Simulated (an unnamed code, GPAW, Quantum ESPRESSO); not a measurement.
# Simulated XPS, UPS and emission spectra of NaScSe2, part 6 of 9

Wanted: projected DOS of NaScSe2, weighted into photoemission and X-ray emission spectra, at several levels of theory.

unnamed code, Quantum ESPRESSO 7.5 and GPAW 26.7.0; DFT, PBE, plane-wave PAW, default files, scalar-relativistic (the session's first sound run).

So far. Step 4 (With LDA): At this level the gap is 1.15 eV on the path. Step 6 (Quantum ESPRESSO: self-consistent run): At this level the gap is 1.26 eV on the k-mesh of the self-consistent run, which can miss the band edges.

## 9. Quantum ESPRESSO: bands

Level of this step: DFT, PBE, plane waves, ultrasoft GBRV pseudopotentials, scalar-relativistic (Quantum ESPRESSO).

The bands are solved at chosen points on the fixed potential.

Input file bands.in:

```
&control
  calculation = 'bands'
  prefix = 'pes'
  outdir = './tmp'
  pseudo_dir = './pp'
  verbosity = 'high'
/
&system
  ibrav = 0
  nat = 4
  ntyp = 3
  ecutwfc = 40.0
  ecutrho = 200.0
  occupations = 'smearing'
  nbnd = 28
  smearing = 'fd'
  degauss = 0.00147
/
&electrons
  conv_thr = 4e-09
  mixing_beta = 0.5
  electron_maxstep = 120
  diago_full_acc = .true.
/
ATOMIC_SPECIES
Se 78.9710 se_pbe_v1.uspp.F.UPF
Sc 44.9559 sc_pbe_v1.uspp.F.UPF
Na 22.9898 na_pbe_v1.5.uspp.F.UPF
CELL_PARAMETERS angstrom
 1.959549965 1.131346700 6.902670000
 -1.959549965 1.131346700 6.902670000
 0.000000000 -2.262693400 6.902670000
ATOMIC_POSITIONS crystal
Se 0.760420000 0.760420000 0.760420000
Se 0.239580000 0.239580000 0.239580000
Sc 0.500000000 0.500000000 0.500000000
Na 0.000000000 0.000000000 0.000000000
K_POINTS crystal
87
 0.00000000 0.00000000 0.00000000 1
 0.04166667 0.04166667 0.04166667 1
 0.08333333 0.08333333 0.08333333 1
 0.12500000 0.12500000 0.12500000 1
 0.16666667 0.16666667 0.16666667 1
 0.20833333 0.20833333 0.20833333 1
 ! [... 79 more points ...]
 0.04166667 0.00000000 0.04166667 1
 0.00000000 0.00000000 0.00000000 1
```

Launch:

```console
> OMP_NUM_THREADS=1 mpirun -n 2 pw.x -nk 2 -in bands.in > bands.out
```

What it wrote:

```text
[banner, memory and clock lines left out]
Program PWSCF v.7.5 starts

          URL

     Atomic positions and unit cell read from directory:
     ./tmp/pes.save/

     Message from routine setup:
     using ibrav=0 with symmetry is DISCOURAGED, use correct ibrav instead

     G-vector sticks info

     bravais-lattice index     =            0
     lattice parameter (alat)  =      13.7271  a.u.
     unit-cell volume          =     619.6080 (a.u.)^3
     number of atoms/cell      =            4
     number of atomic types    =            3
     number of electrons       =        32.00
     number of Kohn-Sham states=           28
     kinetic-energy cutoff     =      40.0000  Ry
     charge density cutoff     =     200.0000  Ry
     Exchange-correlation=  SLA  PW   PBX  PBC
                           (   1   4   3   4   0   0   0)

     celldm(1)=  13.727093  celldm(2)=   0.000000  celldm(3)=   0.000000
     celldm(4)=   0.000000  celldm(5)=   0.000000  celldm(6)=   0.000000

     crystal axes: (cart. coord. in units of alat)
               a(1) = (   0.269759   0.155746   0.950249 )
               a(2) = (  -0.269759   0.155746   0.950249 )
               a(3) = (   0.000000  -0.311491   0.950249 )

     reciprocal axes: (cart. coord. in units 2 pi/alat)
               b(1) = (  1.853503  1.070121  0.350785 )
               b(2) = ( -1.853503  1.070121  0.350785 )
               b(3) = (  0.000000 -2.140241  0.350785 )

     PseudoPot. # 1 for Se read from file:
     ./pp/se_pbe_v1.uspp.F.UPF
     Pseudo is Ultrasoft + core correction, Zval =  6.0
     Generated by new atomic code, or converted to UPF format
     Using radial grid of  877 points,  6 beta functions with:
                l(1) =   0
                l(2) =   0
                l(3) =   1
                l(4) =   1
                l(5) =   2
                l(6) =   2
     Q(r) pseudized with  8 coefficients,  rinner =    1.300   1.300   1.300
                                                       1.300   1.300

     PseudoPot. # 2 for Sc read from file:
     ./pp/sc_pbe_v1.uspp.F.UPF
     Pseudo is Ultrasoft + core correction, Zval = 11.0
     Generated by new atomic code, or converted to UPF format
     Using radial grid of  849 points,  6 beta functions with:
                l(1) =   0
                l(2) =   0
                l(3) =   1
                l(4) =   1
                l(5) =   2
                l(6) =   2
     Q(r) pseudized with  6 coefficients,  rinner =    1.200   1.200   1.200
                                                       1.200   1.200

     PseudoPot. # 3 for Na read from file:
     ./pp/na_pbe_v1.5.uspp.F.UPF
     Pseudo is Ultrasoft, Zval =  9.0
     Generated by new atomic code, or converted to UPF format
     Using radial grid of  819 points,  5 beta functions with:
                l(1) =   0
                l(2) =   0
                l(3) =   1
                l(4) =   1
                l(5) =   2
     Q(r) pseudized with  8 coefficients,  rinner =    1.250   1.250   1.250
                                                       1.250   1.250

     atomic species   valence    mass     pseudopotential
     Se                6.00    78.97100     Se( 1.00)
     Sc               11.00    44.95590     Sc( 1.00)
     Na                9.00    22.98980     Na( 1.00)

     12 Sym. Ops., with inversion, found

                                    s                        frac. trans.

      isym =  1     identity

 cryst.   s( 1) = (     1          0          0      )
                  (     0          1          0      )
                  (     0          0          1      )

 cart.    s( 1) = (  1.0000000  0.0000000 -0.0000000 )
                  (  0.0000000  1.0000000 -0.0000000 )
                  (  0.0000000 -0.0000000  1.0000000 )

      isym =  2     180 deg rotation - cart. axis [1,0,0]

 cryst.   s( 2) = (     0         -1          0      )
                  (    -1          0          0      )
                  (     0          0         -1      )

 cart.    s( 2) = (  1.0000000 -0.0000000  0.0000000 )
                  (  0.0000000 -1.0000000  0.0000000 )
                  (  0.0000000  0.0000000 -1.0000000 )

      isym =  3     120 deg rotation - cryst. axis [0,0,1]

 cryst.   s( 3) = (     0          1          0      )
                  (     0          0          1      )
                  (     1          0          0      )

 cart.    s( 3) = ( -0.5000000 -0.8660254 -0.0000000 )
                  (  0.8660254 -0.5000000 -0.0000000 )
                  (  0.0000000  0.0000000  1.0000000 )

      isym =  4     120 deg rotation - cryst. axis [0,0,-1]

 cryst.   s( 4) = (     0          0          1      )
                  (     1          0          0      )
                  (     0          1          0      )

 cart.    s( 4) = ( -0.5000000  0.8660254 -0.0000000 )
                  ( -0.8660254 -0.5000000 -0.0000000 )
                  ( -0.0000000 -0.0000000  1.0000000 )

      isym =  5     180 deg rotation - cryst. axis [0,1,0]

 cryst.   s( 5) = (    -1          0          0      )
[...]
cart.    s( 5) = ( -0.5000000 -0.8660254  0.0000000 )
[...]
isym =  6     180 deg rotation - cryst. axis [1,1,0]

 cryst.   s( 6) = (     0          0         -1      )
[...]
cart.    s( 6) = ( -0.5000000  0.8660254  0.0000000 )
[...]
isym =  7     inversion

 cryst.   s( 7) = (    -1          0          0      )
[...]
cart.    s( 7) = ( -1.0000000 -0.0000000  0.0000000 )
[...]
isym =  8     inv. 180 deg rotation - cart. axis [1,0,0]

 cryst.   s( 8) = (     0          1          0      )
[...]
cart.    s( 8) = ( -1.0000000  0.0000000 -0.0000000 )
[...]
isym =  9     inv. 120 deg rotation - cryst. axis [0,0,1]

 cryst.   s( 9) = (     0         -1          0      )
[...]
cart.    s( 9) = (  0.5000000  0.8660254  0.0000000 )
[...]
isym = 10     inv. 120 deg rotation - cryst. axis [0,0,-1]

 cryst.   s(10) = (     0          0         -1      )
[...]
cart.    s(10) = (  0.5000000 -0.8660254  0.0000000 )
[...]
isym = 11     inv. 180 deg rotation - cryst. axis [0,1,0]

 cryst.   s(11) = (     1          0          0      )
                  (     0          0          1      )
                  (     0          1          0      )

 cart.    s(11) = (  0.5000000  0.8660254 -0.0000000 )
                  (  0.8660254 -0.5000000 -0.0000000 )
                  (  0.0000000 -0.0000000  1.0000000 )

[...]
Computing kpt #:    11  of    44 on this pool

     Computing kpt #:    12  of    44 on this pool

     Computing kpt #:    13  of    44 on this pool

     Computing kpt #:    14  of    44 on this pool

     Computing kpt #:    15  of    44 on this pool

     Computing kpt #:    16  of    44 on this pool

[...]
Computing kpt #:    37  of    44 on this pool

     Computing kpt #:    38  of    44 on this pool

     Computing kpt #:    39  of    44 on this pool

     Computing kpt #:    40  of    44 on this pool

     Computing kpt #:    41  of    44 on this pool

     Computing kpt #:    42  of    44 on this pool

     Computing kpt #:    43  of    44 on this pool

     Computing kpt #:    44  of    44 on this pool

     ethr =  1.25E-11,  avg # of iterations = 77.2

     End of band structure calculation

          k = 0.0000 0.0000 0.0000 (  2667 PWs)   bands (ev):

   -45.3762 -43.6226 -22.2389 -22.1973 -22.1973 -17.2973 -17.2971 -17.2971
    -6.6797  -5.8138   1.8784   4.1920   4.1920   5.4922   5.9332   5.9332
     7.8617   7.8617   8.0809   9.3785   9.8922   9.8922  10.7329  14.0874
    14.0874  14.2142  15.9422  15.9422

          k =-0.0000 0.0000 0.0438 (  2673 PWs)   bands (ev):

   -45.3762 -43.6226 -22.2389 -22.1973 -22.1973 -17.2973 -17.2971 -17.2971
    -6.6780  -5.8162   1.8877   4.1926   4.1926   5.4644   5.9315   5.9315
     7.8619   7.8619   8.0900   9.4006   9.8939   9.8939  10.7364  14.0911
    14.0911  14.1768  15.9445  15.9445

          k = 0.0000-0.0000 0.0877 (  2661 PWs)   bands (ev):

   -45.3762 -43.6226 -22.2389 -22.1973 -22.1973 -17.2973 -17.2971 -17.2971
    -6.6731  -5.8233   1.9155   4.1946   4.1946   5.3845   5.9265   5.9265
     7.8624   7.8624   8.1140   9.4667   9.8989   9.8989  10.7466  14.0730
    14.1021  14.1021  15.9519  15.9519

          k = 0.0000 0.0000 0.1315 (  2661 PWs)   bands (ev):

   -45.3762 -43.6226 -22.2389 -22.1973 -22.1973 -17.2974 -17.2971 -17.2971
    -6.6652  -5.8348   1.9612   4.1976   4.1976   5.2613   5.9186   5.9186
     7.8632   7.8632   8.1450   9.5763   9.9069   9.9069  10.7630  13.9209
    14.1197  14.1197  15.9646  15.9646

          k = 0.0000-0.0000 0.1754 (  2669 PWs)   bands (ev):

   -45.3762 -43.6226 -22.2389 -22.1973 -22.1973 -17.2974 -17.2971 -17.2971
    -6.6546  -5.8500   2.0240   4.2017   4.2017   5.1059   5.9083   5.9083
     7.8642   7.8642   8.1754   9.7266   9.9172   9.9172  10.7844  13.7368
    14.1429  14.1429  15.9835  15.9835

          k = 0.0000 0.0000 0.2192 (  2672 PWs)   bands (ev):

   -45.3762 -43.6226 -22.2389 -22.1973 -22.1973 -17.2974 -17.2971 -17.2971
[...]
14.1703  14.1703  16.0098  16.0098

          k = 0.0000 0.0000 0.2631 (  2654 PWs)   bands (ev):

[...]
14.2002  14.2002  16.0444  16.0444

          k =-0.0000 0.0000 0.3069 (  2660 PWs)   bands (ev):

[...]
14.2304  14.2304  16.0885  16.0885

          k = 0.0000-0.0000 0.3508 (  2633 PWs)   bands (ev):

[...]
14.2590  14.2590  16.1426  16.1426

          k =-0.0000 0.0000 0.3946 (  2654 PWs)   bands (ev):

[...]
14.2837  14.2837  16.2057  16.2057

          k = 0.0000 0.0000 0.4385 (  2654 PWs)   bands (ev):

[...]
14.3029  14.3029  16.2661  16.2735

          k =-0.0000-0.0000 0.4823 (  2660 PWs)   bands (ev):

[...]
14.3150  14.3150  16.2208  16.3335

          k = 0.0000 0.0000 0.5262 (  2660 PWs)   bands (ev):

[...]
14.3191  14.3191  16.2055  16.3599

          k = 0.0974 0.0000 0.5262 (  2664 PWs)   bands (ev):

[...]
14.2634  14.3962  15.8330  16.0700

          k = 0.1949 0.0000 0.5262 (  2666 PWs)   bands (ev):

[...]
14.1248  14.6248  15.2204  15.5297

          k = 0.2923 0.0000 0.5262 (  2656 PWs)   bands (ev):

[...]
13.9574  14.6127  14.8300  15.1375

          k = 0.3898 0.0000 0.5262 (  2666 PWs)   bands (ev):

[...]
k = 0.4872 0.0000 0.5262 (  2664 PWs)   bands (ev):

[...]
k = 0.5846 0.0000 0.5262 (  2662 PWs)   bands (ev):

[...]
k = 0.6821 0.0000 0.5262 (  2656 PWs)   bands (ev):

[...]
k = 0.7795 0.0000 0.5262 (  2650 PWs)   bands (ev):

[...]
k = 0.8770 0.0000 0.5262 (  2648 PWs)   bands (ev):

[...]
k = 0.9744 0.0000 0.5262 (  2638 PWs)   bands (ev):

[...]
k = 1.2689-0.0575 0.1754 (  2628 PWs)   bands (ev):

[...]
k = 1.2404-0.0081 0.1754 (  2642 PWs)   bands (ev):

[...]
k = 0.4634 0.2675 0.0877 (  2653 PWs)   bands (ev):

[...]
k = 0.3861 0.2229 0.0731 (  2655 PWs)   bands (ev):

[...]
k = 0.3089 0.1784 0.0585 (  2664 PWs)   bands (ev):

[...]
k = 0.2317 0.1338 0.0438 (  2677 PWs)   bands (ev):

[...]
k = 0.1545 0.0892 0.0292 (  2669 PWs)   bands (ev):

[...]
k = 0.0772 0.0446 0.0146 (  2667 PWs)   bands (ev):

[...]
k = 0.0000 0.0000 0.0000 (  2667 PWs)   bands (ev):

[...]
k = 0.1057-0.0000 0.0000 (  2667 PWs)   bands (ev):

[...]
k = 0.2115-0.0000 0.0000 (  2667 PWs)   bands (ev):

[...]
k = 0.3172-0.0000 0.0000 (  2663 PWs)   bands (ev):

[...]
k = 0.4230-0.0000 0.0000 (  2659 PWs)   bands (ev):

[...]
k = 0.5287-0.0000 0.0000 (  2649 PWs)   bands (ev):

[...]
k = 0.6344-0.0000 0.0000 (  2643 PWs)   bands (ev):

[...]
k = 0.7402-0.0000 0.0000 (  2641 PWs)   bands (ev):

[...]
k = 0.8459-0.0000 0.0000 (  2643 PWs)   bands (ev):

[...]
k = 0.9516-0.0000 0.0000 (  2639 PWs)   bands (ev):

[...]
k = 1.0574-0.0000 0.0000 (  2644 PWs)   bands (ev):

[...]
k = 1.1631-0.0000 0.0000 (  2634 PWs)   bands (ev):

[...]
k = 0.6178-0.3567 0.2339 (  2652 PWs)   bands (ev):

[...]
k = 0.5406-0.3121 0.2046 (  2654 PWs)   bands (ev):

[...]
14.5080  14.8689  15.1171  15.5272

          k = 0.4634-0.2675 0.1754 (  2651 PWs)   bands (ev):

[...]
14.4988  14.6579  15.1718  15.5074

          k = 0.3861-0.2229 0.1462 (  2650 PWs)   bands (ev):

[...]
14.2296  14.3566  15.3461  15.8567

          k = 0.3089-0.1784 0.1169 (  2659 PWs)   bands (ev):

[...]
14.1396  14.3454  15.0623  15.8781

          k = 0.2317-0.1338 0.0877 (  2666 PWs)   bands (ev):

[...]
14.2181  14.6731  14.6865  15.9595

          k = 0.1545-0.0892 0.0585 (  2669 PWs)   bands (ev):

[...]
-6.6286  -5.8076   1.9696   4.0002   4.2002   5.4161   5.5738   5.7930
     7.8926   7.9976   8.1428   9.5791   9.7794   9.8361  11.2722  13.8012
    14.2670  14.3589  15.1248  15.9682

          k = 0.0772-0.0446 0.0292 (  2667 PWs)   bands (ev):

   -45.3762 -43.6225 -22.2387 -22.1984 -22.1975 -17.2975 -17.2973 -17.2972
    -6.6668  -5.8122   1.9014   4.1392   4.1941   5.5036   5.8025   5.8954
     7.8777   7.8987   8.0960   9.4872   9.7753   9.8765  10.9091  13.9731
    14.1571  14.2627  15.5605  15.9511

          k = 0.0000 0.0000 0.0000 (  2667 PWs)   bands (ev):

   -45.3762 -43.6226 -22.2389 -22.1973 -22.1973 -17.2973 -17.2971 -17.2971
    -6.6797  -5.8138   1.8784   4.1920   4.1920   5.4922   5.9332   5.9332
     7.8617   7.8617   8.0809   9.3785   9.8922   9.8922  10.7329  14.0874
    14.0874  14.2142  15.9422  15.9422

     XML data file, pseudopotentials, collected wavefunctions

```

This step gave:

* gap on the path: 1.263 eV
* least direct gap on the path: 1.929 eV

Electronic bands along the path, in eV, zero at the valence-band maximum; v1 is the highest filled band, c1 the lowest empty one:

| point | v4 | v3 | v2 | v1 | c1 | c2 | c3 | c4 |
| --- | --- | --- | --- | --- | --- | --- | --- | --- |
| Γ | -1.74 | -0.44 | 0.00 | 0.00 | 1.93 | 1.93 | 2.15 | 3.44 |
| halfway | -1.72 | -1.19 | -0.05 | -0.05 | 1.93 | 1.93 | 2.29 | 4.01 |
| T | -1.70 | -1.70 | -0.10 | -0.10 | 1.94 | 1.94 | 2.31 | 4.06 |
| halfway | -1.97 | -1.75 | -1.29 | -0.88 | 2.06 | 2.09 | 2.92 | 3.29 |
| H2 | -2.87 | -2.19 | -1.71 | -1.58 | 2.23 | 2.60 | 2.75 | 3.59 |
| jump to H0 | -2.87 | -2.19 | -1.71 | -1.58 | 2.23 | 2.60 | 2.75 | 3.59 |
| halfway | -2.43 | -1.95 | -1.79 | -1.73 | 2.08 | 2.75 | 2.78 | 3.39 |
| L | -2.22 | -1.79 | -1.73 | -1.17 | 1.54 | 2.77 | 2.90 | 3.95 |
| halfway | -2.25 | -1.69 | -0.77 | -0.68 | 1.75 | 2.58 | 2.62 | 3.32 |
| Γ | -1.74 | -0.44 | 0.00 | 0.00 | 1.93 | 1.93 | 2.15 | 3.44 |
| halfway | -2.58 | -1.84 | -1.23 | -0.83 | 2.10 | 2.42 | 2.80 | 3.15 |
| S0 | -3.04 | -2.18 | -1.73 | -1.61 | 2.24 | 2.65 | 2.72 | 3.55 |
| jump to S2 | -3.04 | -2.18 | -1.73 | -1.61 | 2.24 | 2.65 | 2.72 | 3.55 |
| halfway | -2.08 | -1.95 | -1.60 | -1.45 | 1.72 | 2.71 | 2.79 | 3.71 |
| F | -1.68 | -1.65 | -1.48 | -1.27 | 1.26 | 2.77 | 2.90 | 4.14 |
| halfway | -2.18 | -1.69 | -0.77 | -0.71 | 1.76 | 2.52 | 2.56 | 3.63 |
| Γ | -1.74 | -0.44 | 0.00 | 0.00 | 1.93 | 1.93 | 2.15 | 3.44 |

On this path the gap is indirect, 1.26 eV, with the valence top at Γ and the conduction bottom at F. The least direct gap is 1.93 eV.

(Continued in part 7 of 9.)

[Logs are printed without paths, hosts, clocks, repeated set-up lines and the standing remarks that a program may print on its own settings, such as how far it seeks lower states.]

[Hosts, paths, dates, database ids (printed as entryN), source tags and the programs' standing remarks are cut or masked in the printed files.]

[Maps of the electrostatic potential energy from the unnamed code leave out the sawtooth potential of an applied field or a dipole correction, so their vacuum need not be flat; work functions include it.]

[Peak lists hold at most the 14 tallest peaks of each spectrum; further lines can be left out.]
